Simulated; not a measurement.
# Charge state 0 of V_O-Si_P in AlPO4 (P3_121)

Aim: the structure, spin and electronic states of V_O-Si_P in AlPO4 (P3_121) with charge 0. The model is a cell of 72 host atoms with 1 site emptied and Si put on another atom's site.

Calculated with an electronic-structure code; plane-wave PAW DFT, PBEsol; relaxation and single points of a defect supercell.

### Step 1. The structure

The cell holds 71 atoms: 12 Al, 11 P, 47 O and 1 Si. Its edges and angles: a = 9.958 Å, b = 9.958 Å, c = 11.022 Å, α = 90.0°, β = 90.0°, γ = 120.0°. It derives from AlPO4 (space group P3_121). Nearest the centre at fractional (0.738, 0.707, 0.449): Si60 at 0.76 Å, O62 at 1.92 Å, O71 at 1.93 Å, O64 at 1.94 Å, Al55 at 2.40 Å, O44 at 3.15 Å, Al37 at 3.20 Å, O65 at 3.41 Å.

As a file:

```xyz
71
Lattice="9.9577 0.0000 0.0000 -4.9788 8.6236 0.0000 0.0000 0.0000 11.0222" Properties=species:S:1:pos:R:3 pbc="T T T"
Al    2.3260    0.0000    3.6741
Al   -1.1630    2.0144    7.3481
Al    1.3264    2.2975    0.0000
P     2.3267    0.0000    9.1851
P    -1.1634    2.0150    1.8370
P     1.3261    2.2968    5.5111
O     0.2493    1.7871    1.2808
O     0.8171    3.6341    4.9548
O    -1.0664    3.2024    8.6289
O     2.7387    2.5247    6.0673
O     3.3066    0.6777    2.3933
O     1.4230    1.1094    9.7414
O     1.3434    1.2550    4.3815
O     3.2202    0.5360    8.0555
O     2.9046    2.5208    0.7074
O    -1.1460    3.0568    2.9666
O     0.7308    3.7758   10.3148
O     0.4151    1.7910    6.6407
Al   -0.1634    4.3118    3.6741
Al   -3.6524    6.3262    7.3481
Al   -1.1630    6.6093    0.0000
P    -0.1627    4.3118    9.1851
P    -3.6528    6.3268    1.8370
P    -1.1634    6.6086    5.5111
O    -2.2402    6.0989    1.2808
O    -1.6723    7.9459    4.9548
O    -3.5558    7.5142    8.6289
O     0.2493    6.8365    6.0673
O     0.8171    4.9895    2.3933
O    -1.0664    5.4212    9.7414
O    -1.1460    5.5668    4.3815
O     0.7308    4.8478    8.0555
O     0.4151    6.8326    0.7074
O    -3.6354    7.3686    2.9666
O    -1.7586    8.0877   10.3148
O    -2.0743    6.1028    6.6407
Al    7.3048    0.0000    3.6741
Al    3.8159    2.0144    7.3481
Al    6.3053    2.2975    0.0000
P     7.3056    0.0000    9.1851
P     3.8155    2.0150    1.8370
P     6.3049    2.2968    5.5111
O     5.2281    1.7871    1.2808
O     5.7960    3.6341    4.9548
O     3.9124    3.2024    8.6289
O     7.7175    2.5247    6.0673
O     8.2854    0.6777    2.3933
O     6.4019    1.1094    9.7414
O     6.3223    1.2550    4.3815
O     8.1991    0.5360    8.0555
O     7.8834    2.5208    0.7074
O     3.8329    3.0568    2.9666
O     5.7097    3.7758   10.3148
O     5.3940    1.7910    6.6407
Al    4.8154    4.3118    3.6741
Al    1.3264    6.3262    7.3481
Al    3.8159    6.6093    0.0000
P     4.8161    4.3118    9.1851
P     1.3261    6.3268    1.8370
Si    3.8155    6.6086    5.5111
O     2.7387    6.0989    1.2808
O     3.3066    7.9459    4.9548
O     1.4230    7.5142    8.6289
O     5.2281    6.8365    6.0673
O     5.7960    4.9895    2.3933
O     3.9124    5.4212    9.7414
O     5.7097    4.8478    8.0555
O     5.3940    6.8326    0.7074
O     1.3434    7.3686    2.9666
O     3.2202    8.0877   10.3148
O     2.9046    6.1028    6.6407
```

Known beforehand: the electronic dielectric constant, (2.41, 2.41, 2.45), and the static one, 4.71, computed on the host (DFPT, PBEsol).

The cell's shortest repeat is 10.0 Å.

The total moment is held at 1 μB.

### Step 2. Relaxation, PBEsol

Each atom starts 0.03 Å or so off its site in a random direction. Forces are taken at the zone centre alone. The electron count is odd, so at least one spin is unpaired; this run locks the moment at 1 μB.

Input file q0_M1.relax/input.yaml:

```yaml
crystal:
  lattice:
    - [4.9788425, 3.0e-08, 0.0]
    - [-2.48942127, 4.31180407, 0.0]
    - [0.0, 0.0, 11.02217138]
  atoms:
    - { symbol: Al, position: [0.46717172, 0.0, 0.33333333] }
    - { symbol: Al, position: [0.0, 0.46717172, 0.66666667] }
    - { symbol: Al, position: [0.53282828, 0.53282828, 0.0] }
    - { symbol: P, position: [0.46732054, 0.0, 0.83333333] }
    - { symbol: P, position: [0.0, 0.46732054, 0.16666667] }
    - { symbol: P, position: [0.53267946, 0.53267946, 0.5] }
    - { symbol: O, position: [0.25729461, 0.41445916, 0.11620082] }
    - { symbol: O, position: [0.58554084, 0.84283545, 0.44953416] }
    - { symbol: O, position: [0.15716455, 0.74270539, 0.78286749] }
    - { symbol: O, position: [0.84283545, 0.58554084, 0.55046584] }
    - { symbol: O, position: [0.74270539, 0.15716455, 0.21713251] }
    - { symbol: O, position: [0.41445916, 0.25729461, 0.88379918] }
    - { symbol: O, position: [0.41536403, 0.29106463, 0.3975139] }
    - { symbol: O, position: [0.70893537, 0.1242994, 0.73084723] }
    - { symbol: O, position: [0.8757006, 0.58463597, 0.06418057] }
    - { symbol: O, position: [0.1242994, 0.70893537, 0.26915277] }
    - { symbol: O, position: [0.58463597, 0.8757006, 0.93581943] }
    - { symbol: O, position: [0.29106463, 0.41536403, 0.6024861] }
  supercell: [2, 2, 1]
  defects: [{ vacancy: 66 }, { substitution: { at: 59, symbol: Si } }]
basis:
  ecutwfc: 420
  xc_grid: 2
hamiltonian:
  xc: pbesol
kpoints:
  mp_grid: { grid: [1, 1, 1] }
magnetization:
  spin_polarized: true
  initial_magnetization: 1
  spin_locking: { lock_magnetization: hard }
scf:
  occupations: { method: fixed }
  max_iter: 100
output:
  forces: true
  charged_corrections:
    epsilon: [2.41, 2.41, 2.45]
    static_epsilon: 4.71
    defect_position: [0.737653, 0.706985, 0.448648]
relax:
  f_tol: 0.02
  max_steps: 80
  random_displacement: { amplitude: 0.03, seed: 9139 }
checkpoint:
  write: "../q0_M1.relax.run"
  compress: false
  write_wavefunctions: true
  write_every: 100000
```

Launch:

```console
$ dft run input.yaml --threads 4 --pin off --max-ram 6594MiB --backend cpu --events-out ev --progress --plain --runs-dir out
```

Numbers of over 12 decimals in the logs are rounded to 6 here.

Output:

```text
[... repeated set-up lines and file paths are left out, and long positions are rounded to six places ...]
Engine: dft, aarch64-unknown-linux-gnu
Pseudopotentials: kind: paw
Pseudopotential: Al, paw, valence charge 3, recommended cutoff 420 eV (normal), Al.paw
Pseudopotential: P, paw, valence charge 5, recommended cutoff 420 eV (normal), P.paw
Pseudopotential: O, paw, valence charge 6, recommended cutoff 420 eV (normal), O.paw
Pseudopotential: Si, paw, valence charge 4, recommended cutoff 420 eV (normal), Si.paw
Functional definition: PBEsol
  exchange = pbesol_x
  correlation = pbesol_c
Crystal: 71 atoms, lattice volume = 946.487 Å³
Basis set: ecut = 420 eV, 18493 PW (Γ), exchange–correlation on 144×144×150 points (8 copies of the dense FFT grid, shifted against one another)
Bands: 260, of which v1, the nominal top of the filled ones, is band 189 counted from 1 (188 counted from 0)
Symmetry: 1 space group operations
k-points: 1
Non-local potential: Al, projectors of the file, l = 0: 2, l = 1: 2, l = 2: 1
Non-local potential: P, projectors of the file, l = 0: 2, l = 1: 2, l = 2: 2
Non-local potential: O, projectors of the file, l = 0: 2, l = 1: 2, l = 2: 1
Non-local potential: Si, projectors of the file, l = 0: 2, l = 1: 2, l = 2: 2
PAW form: soft (Blöchl's): semilocal exchange-correlation on the pseudo side does not see the compensation charge
PAW frozen core: Al, regenerated for the run's functional, and the local potential with it (the file was generated under x = pbe(κ = 0.804, μ = 0.219515), c = pbe(β = 0.066725))
PAW frozen core: P, regenerated for the run's functional, and the local potential with it (the file was generated under x = pbe(κ = 0.804, μ = 0.219515), c = pbe(β = 0.066725))
PAW frozen core: O, regenerated for the run's functional, and the local potential with it (the file was generated under x = pbe(κ = 0.804, μ = 0.219515), c = pbe(β = 0.066725))
PAW frozen core: Si, regenerated for the run's functional, and the local potential with it (the file was generated under x = pbe(κ = 0.804, μ = 0.219515), c = pbe(β = 0.066725))
PAW one-centre angular grid: Al, 110 points (default); XC on 64 Gauss nodes
PAW one-centre angular grid: P, 110 points (default); XC on 64 Gauss nodes
PAW one-centre angular grid: O, 110 points (default); XC on 64 Gauss nodes
PAW one-centre angular grid: Si, 110 points (default); XC on 64 Gauss nodes
Initial density: superposition of atomic densities (chi_scale 0.1, normalization cell, long waves kept (reshape's long-wave potential 0.18 eV rms))
Starting moments: Σ|m| = 1 μB on 71 of 71 sites
Initial wavefunctions: pseudopotential atomic-orbital guess
Functional: x = pbesol(κ = 0.804, μ = 0.123457), c = pbesol(β = 0.046)
SCF iter   1: F=—  HF=-41517.750146 eV  |F-HF|=—  |Δ(HF+E_count)|=         —  Δρ=6.00e-2 (↑5.90e-2 ↓6.00e-2)  dr2=1.24e2  dr2_m=1.39e-1  M=1.000 μB ∫|m|=1.038 μB  β_m=0.30  ethr=3.10e-3  ⟨swp⟩=5.0  Hψ=1814  notcnv=0  defer=138
preconditioner: auto → Resta (q_TF=auto, 2.340 Å⁻¹)  ε∞=2.8  [insulator: Δε(μ)=3.034 eV  Ē_g=17.702 eV  n_scr=212 (ndim 8)  ℏωp=23.4 eV  f_vac=0.012  ε∞_Penn≈2.8]
spin=Collinear: Resta preconditioning applied to the charge; magnetization (m = ρ↑ − ρ↓) channel mixes plain (no charge-response kernel on spin).
SCF iter   2: F=—  HF=-41487.838682 eV  |F-HF|=—  |Δ(HF+E_count)|=    2.99e1  Δρ=2.77e-2 (↑2.71e-2 ↓2.77e-2)  dr2=2.57e1  dr2_m=6.55e-2  M=1.000 μB ∫|m|=1.030 μB  β_m=0.41  ethr=3.10e-3  ⟨swp⟩=3.5  Hψ=932  notcnv=0  defer=139
SCF iter   3: F=—  HF=-41481.741620 eV  |F-HF|=—  |Δ(HF+E_count)|=    6.10e0  Δρ=1.24e-2 (↑1.23e-2 ↓1.24e-2)  dr2=2.68e0  dr2_m=1.31e-2  M=1.000 μB ∫|m|=1.058 μB  β_m=0.68  ethr=3.10e-3  ⟨swp⟩=3.5  Hψ=801  notcnv=0  defer=139
SCF iter   4: F=—  HF=-41481.630066 eV  |F-HF|=—  |Δ(HF+E_count)|=   1.12e-1  Δρ=1.13e-3 (↑1.13e-3 ↓1.09e-3)  dr2=5.25e-2  dr2_m=2.27e-4  M=1.000 μB ∫|m|=1.039 μB  β_m=0.79  ethr=7.12e-4  ⟨swp⟩=4.0  Hψ=875  notcnv=0  defer=139
SCF iter   5: F=—  HF=-41481.671208 eV  |F-HF|=—  |Δ(HF+E_count)|=   4.11e-2  Δρ=7.16e-4 (↑6.75e-4 ↓7.16e-4)  dr2=1.42e-2  dr2_m=5.38e-5  M=1.000 μB ∫|m|=1.033 μB  β_m=0.77  ethr=1.39e-5  ⟨swp⟩=4.0  Hψ=776  notcnv=0  defer=139
SCF iter   6: F=—  HF=-41481.676109 eV  |F-HF|=—  |Δ(HF+E_count)|=   4.90e-3  Δρ=3.50e-4 (↑3.48e-4 ↓3.50e-4)  dr2=3.54e-3  dr2_m=3.38e-6  M=1.000 μB ∫|m|=1.032 μB  β_m=0.72  ethr=3.77e-6  ⟨swp⟩=3.0  Hψ=770  notcnv=0  defer=139
SCF iter   7: F=—  HF=-41481.676795 eV  |F-HF|=—  |Δ(HF+E_count)|=   6.85e-4  Δρ=1.11e-4 (↑1.11e-4 ↓1.09e-4)  dr2=3.90e-4  dr2_m=3.03e-7  M=1.000 μB ∫|m|=1.032 μB  β_m=0.80  ethr=9.39e-7  ⟨swp⟩=3.0  Hψ=830  notcnv=0  defer=139
SCF iter   8: F=—  HF=-41481.677241 eV  |F-HF|=—  |Δ(HF+E_count)|=   4.46e-4  Δρ=5.50e-5 (↑5.09e-5 ↓5.50e-5)  dr2=8.61e-5  dr2_m=1.76e-7  M=1.000 μB ∫|m|=1.032 μB  β_m=0.67  ethr=1.03e-7  ⟨swp⟩=2.5  Hψ=761  notcnv=0  defer=139
SCF iter   9: F=-41481.677273 eV  HF=-41481.677267 eV  |F-HF|=5.41e-6  |Δ(HF+E_count)|=   2.64e-5  Δρ=9.13e-6 (↑9.13e-6 ↓8.61e-6)  dr2=2.62e-6  dr2_m=2.89e-8  M=1.000 μB ∫|m|=1.031 μB  ethr=2.65e-9  ⟨swp⟩=3.5  Hψ=1799  notcnv=0
SCF 1 converged in 9 iterations: F = -41481.677273 eV  dr2 = 2.62e-6
  greatest PAW one-centre occupation: 0.869 electrons in one spin orbital (limit 2), on the O atom at site 61 (counted from 0), in its partial waves of l = 0
relax step   1: F+E_penalty+E_count = -41481.67727284 eV  Δ(F+E_penalty+E_count) = +0.000e0 eV  max|allowed force component| = 3.849e0 eV/Å  Δτ_max = 0.0000 Å  (9 SCF iters, dr2 threshold 1.00e-5 eV, accepted)
[... the SCF cycles and remarks between the steps are left out from here to the last step ...]
relax step   2: F+E_penalty+E_count = -41482.80938634 eV  Δ(F+E_penalty+E_count) = -1.132e0 eV  max|allowed force component| = 2.135e0 eV/Å  Δτ_max = 0.0829 Å  (6 SCF iters, dr2 threshold 1.00e-4 eV, accepted)
relax step   3: F+E_penalty+E_count = -41483.55515630 eV  Δ(F+E_penalty+E_count) = -7.458e-1 eV  max|allowed force component| = 5.749e-1 eV/Å  Δτ_max = 0.2000 Å  (6 SCF iters, dr2 threshold 1.00e-4 eV, accepted)
relax step   4: F+E_penalty+E_count = -41483.49020845 eV  Δ(F+E_penalty+E_count) = +6.495e-2 eV  max|allowed force component| = 1.995e0 eV/Å  Δτ_max = 0.1709 Å  (8 SCF iters, dr2 threshold 2.40e-5 eV, rejected (line search))
relax step   5: F+E_penalty+E_count = -41483.62336946 eV  Δ(F+E_penalty+E_count) = -6.821e-2 eV  max|allowed force component| = 1.282e-1 eV/Å  Δτ_max = 0.0854 Å  (10 SCF iters, accepted)
relax step   6: F+E_penalty+E_count = -41483.63388067 eV  Δ(F+E_penalty+E_count) = -1.051e-2 eV  max|allowed force component| = 9.405e-2 eV/Å  Δτ_max = 0.1000 Å  (8 SCF iters, dr2 threshold 1.03e-6 eV, accepted)
relax step   7: F+E_penalty+E_count = -41483.63536854 eV  Δ(F+E_penalty+E_count) = -1.488e-3 eV  max|allowed force component| = 5.340e-2 eV/Å  Δτ_max = 0.0254 Å  (7 SCF iters, dr2 threshold 5.53e-7 eV, accepted)
relax step   8: F+E_penalty+E_count = -41483.63614373 eV  Δ(F+E_penalty+E_count) = -7.752e-4 eV  max|allowed force component| = 2.468e-2 eV/Å  Δτ_max = 0.0103 Å  (5 SCF iters, dr2 threshold 9.19e-7 eV, accepted)
SCF iter   1: F=—  HF=-41483.637932 eV  |F-HF|=—  |Δ(HF+E_count)|=         —  Δρ=3.28e-4 (↑3.22e-4 ↓3.28e-4)  dr2=2.27e-3  dr2_m=1.62e-5  M=1.000 μB ∫|m|=1.032 μB  β_m=0.30  ethr=6.52e-6  ⟨swp⟩=5.5  Hψ=1039  notcnv=0  defer=139
SCF iter   2: F=—  HF=-41483.637571 eV  |F-HF|=—  |Δ(HF+E_count)|=   3.61e-4  Δρ=2.36e-4 (↑2.32e-4 ↓2.36e-4)  dr2=1.21e-3  dr2_m=8.69e-6  M=1.000 μB ∫|m|=1.032 μB  β_m=0.65  ethr=6.02e-7  ⟨swp⟩=1.5  Hψ=537  notcnv=0  defer=139
SCF iter   3: F=—  HF=-41483.637203 eV  |F-HF|=—  |Δ(HF+E_count)|=   3.69e-4  Δρ=4.67e-5 (↑4.65e-5 ↓4.67e-5)  dr2=5.02e-5  dr2_m=5.14e-8  M=1.000 μB ∫|m|=1.032 μB  β_m=0.58  ethr=3.20e-7  ⟨swp⟩=2.0  Hψ=747  notcnv=0  defer=139
SCF iter   4: F=—  HF=-41483.636537 eV  |F-HF|=—  |Δ(HF+E_count)|=   6.65e-4  Δρ=1.73e-5 (↑1.73e-5 ↓1.73e-5)  dr2=5.74e-6  dr2_m=2.66e-8  M=1.000 μB ∫|m|=1.032 μB  β_m=0.79  ethr=1.33e-8  ⟨swp⟩=2.5  Hψ=770  notcnv=0  defer=139
SCF iter   5: F=—  HF=-41483.636539 eV  |F-HF|=—  |Δ(HF+E_count)|=   1.94e-6  Δρ=6.39e-6 (↑6.39e-6 ↓6.33e-6)  dr2=1.24e-6  dr2_m=9.49e-10  M=1.000 μB ∫|m|=1.032 μB  β_m=0.70  ethr=1.52e-9  ⟨swp⟩=2.5  Hψ=769  notcnv=0  defer=139
SCF iter   6: F=—  HF=-41483.636539 eV  |F-HF|=—  |Δ(HF+E_count)|=   3.04e-7  Δρ=2.04e-6 (↑2.04e-6 ↓2.03e-6)  dr2=1.29e-7  dr2_m=1.85e-10  M=1.000 μB ∫|m|=1.032 μB  β_m=0.74  ethr=3.29e-10  ⟨swp⟩=2.0  Hψ=766  notcnv=0  defer=139
SCF iter   7: F=-41483.636539 eV  HF=-41483.636539 eV  |F-HF|=1.17e-8  |Δ(HF+E_count)|=   2.88e-8  Δρ=9.17e-7 (↑9.10e-7 ↓9.17e-7)  dr2=2.33e-8  dr2_m=6.94e-11  M=1.000 μB ∫|m|=1.032 μB  ethr=2.65e-11  ⟨swp⟩=4.5  Hψ=1472  notcnv=0
SCF 9 converged in 7 iterations: F = -41483.636539 eV  dr2 = 2.33e-8
relax step   9: F+E_penalty+E_count = -41483.63653912 eV  Δ(F+E_penalty+E_count) = -3.954e-4 eV  max|allowed force component| = 7.842e-3 eV/Å  Δτ_max = 0.0112 Å  (7 SCF iters, accepted)
NSCF: frozen V_eff on 1 k-points
the band table was solved once a step of the walk had ended and its energy, with any forces and stress, was formed, with the checks that follow a solve (2825 applications of the Hamiltonian). They found nothing against the state; [...]
SCF converged after 7 iterations
Stability checked in part: among states of this total moment the steps that led to this state did not find it unstable. No probe was made; neither looks for a lower state of another moment (fixed_total_moment; see scf.lower_state_search)
Magnetization: 1.0000 μB (189.0000 up, 188.0000 down)
Absolute magnetization: 1.0359 μB (∫|ρ↑−ρ↓|, with the PAW one-centre terms)
Spin contamination: 0.0016 ħ² per cell (⟨S²⟩ above its minimum at these occupations)
Per-site moments (μB) at R_I (Å): [(-5.0625107903983306e-6, 0.715686), (8.035953188505546e-5, 0.717916), (9.226822807711645e-6, 0.720185), [... 68 left out ...]
Free energy (F): -41483.636539 eV
Harris-Foulkes:  -41483.636539 eV  (|F-HF|=1.17e-8)
Internal energy: -41483.636539 eV  (E = F + TS)
E sigma→0 (E₀):  -41483.636539 eV
Fermi energy:    3.397666 (↑ 3.397666, ↓ 1.999837) eV
--- Per-component energies (eV) ---
  E_band       = -1855.249130
  E_kinetic    = 9558.975871
  E_local      = -24698.876433  (includes V_loc(G=0)·N_el)
  E_nonlocal   = 2757.406812
  E_hartree    = 8939.576774
  E_xc         = -4651.361706
  E_vxc        = -5493.697138  (∫ρ·V_xc dr)
  E_paw        = -19253.910946  (= ΣΔE_a)
  E_vpaw       = -1858.335625  (= ΣTr[D̂ρ^β])
  E_aug_tail   = 0.118886  (compensation charges beyond the density's cutoff)
  E_ewald      = -14137.992614
  E_core_change = 2.426817  (= ΣΔE_core)
  E_smearing   = -0.000000  (= −TS)
  E_closure    = -0.000000  (closes the sum)
  Σ components = -41483.636539   (vs F -41483.636539, Δ=0.00e0)
--- Forces (eV/Å), atoms counted from 1 ---
  atom   1  Al     0.00143557    -0.00306747    -0.00363180
  atom   2  Al    -0.00348755     0.00263626    -0.00254777
  [... 31 atoms left out ...]
  atom  34  O      0.00015344     0.00240621     0.00197580
  [... 2 atoms left out ...]
  atom  37  Al    -0.00360073     0.00149260    -0.00010520
  [... 6 atoms left out ...]
  atom  44  O      0.00055587     0.00429518     0.00152503
  [... 10 atoms left out ...]
  atom  55  Al    -0.00641493     0.00231459     0.00139730
  [... 4 atoms left out ...]
  atom  60  Si     0.00108082    -0.00221663    -0.00275972
  [... 1 atom left out ...]
  atom  62  O      0.00135118    -0.00100459     0.00194443
  [... 1 atom left out ...]
  atom  64  O     -0.00402404     0.00080560     0.00102785
  atom  65  O      0.00091428    -0.00342915     0.00319514
  [... 3 atoms left out ...]
  atom  69  O      0.00143478    -0.00019835    -0.00096210
  [... 1 atom left out ...]
  atom  71  O     -0.00034489    -0.00071132     0.00255302
  max |Σ_I F_I| component: 2.65e-5 eV/Å
--- Band table (eV) ---
  k-point 0 ↑: bands = ["-18.2794", "-18.1570", "-18.1019", "-18.0811", [... 252 left out ...] "13.2346", "13.2814", "13.3342", "13.3974"]
  k-point 0 ↓: bands = ["-18.2749", "-18.1491", "-18.0965", "-18.0779", [... 252 left out ...] "13.2538", "13.3092", "13.3664", "13.4202"]
--- Relaxed structure (9 steps of the walk, 8 accepted, 0 SCFs on fresh bases) ---
  F+E_penalty+E_count = -41483.63653912 eV   max|allowed force component| = 7.842e-3 eV/Å
  atoms:
    - { symbol: Al, position: [0.240774, 0.003722, 0.338242] }
    - { symbol: Al, position: [-7.196676522104595e-5, 0.232095, 0.668290] }
    [... 31 atoms left out ...]
    - { symbol: O, position: [0.072304, 0.867785, 0.265975] }
    [... 2 atoms left out ...]
    - { symbol: Al, position: [0.728454, -0.003813, 0.326225] }
    [... 6 atoms left out ...]
    - { symbol: O, position: [0.789930, 0.416910, 0.452066] }
    [... 10 atoms left out ...]
    - { symbol: Al, position: [0.735995, 0.504225, 0.341350] }
    [... 4 atoms left out ...]
    - { symbol: Si, position: [0.770519, 0.756528, 0.499635] }
    [... 1 atom left out ...]
    - { symbol: O, position: [0.784560, 0.895062, 0.419753] }
    [... 1 atom left out ...]
    - { symbol: O, position: [0.934178, 0.779613, 0.540945] }
    - { symbol: O, position: [0.872343, 0.593370, 0.227582] }
    [... 3 atoms left out ...]
    - { symbol: O, position: [0.551750, 0.863315, 0.259509] }
    [... 1 atom left out ...]
    - { symbol: O, position: [0.636982, 0.686152, 0.599710] }
```

Run time: 96 s. Hardware: 4 threads of Arm Neoverse V1, shared host; peak memory 1.7 GiB; 6.2 min of CPU time.

The steps of the relaxation:

```csv
step,energy less that of the first step (eV),largest force component (eV/Å)
1,0.0000,3.8492
2,-1.1321,2.1352
3,-1.8779,0.5749
4,-1.8129,1.9946
5,-1.9461,0.1282
6,-1.9566,0.0940
7,-1.9581,0.0534
8,-1.9589,0.0247
9,-1.9593,0.0078
```

Relaxation step 4 was tried and not accepted.

The atoms that moved most (Å, from the sites as typed, ahead of the random displacement):

```csv
atom,dx,dy,dz,length
O62,0.049,-0.226,-0.328,0.401
O64,0.192,-0.112,-0.105,0.246
O69,-0.148,0.078,-0.106,0.198
O71,0.021,-0.184,-0.030,0.188
O65,-0.064,0.129,0.116,0.185
O36,0.126,0.001,0.089,0.154
O11,0.066,0.078,0.090,0.136
O33,-0.029,-0.086,-0.089,0.127
```

The largest force component ends at 0.0078 eV/Å, within the tolerance of 0.02 eV/Å. The energy fell by 1.96 eV, counted from the randomly displaced start.

Neighbours of the ideal centre at the end:

```csv
atom,distance (Å)
Si60,0.711
O62,1.718
O71,1.901
O64,1.993
Al55,2.333
O44,3.181
Al37,3.223
O65,3.245
```

[end of part 1 of 2]

[Logs are printed without paths, hosts, clocks, repeated set-up lines and the standing remarks that a program may print on its own settings, such as how far it seeks lower states.]

[Hosts, paths, dates, database ids (printed as entryN), source tags and the programs' standing remarks are cut or masked in the printed files.]

[A defect's name tells the site on which it was built; relaxed atoms can leave that site.]

[For some hosts the program warned that the k-mesh of the response run may be too coarse for force constants and the static dielectric constant; such warnings are not shown here.]
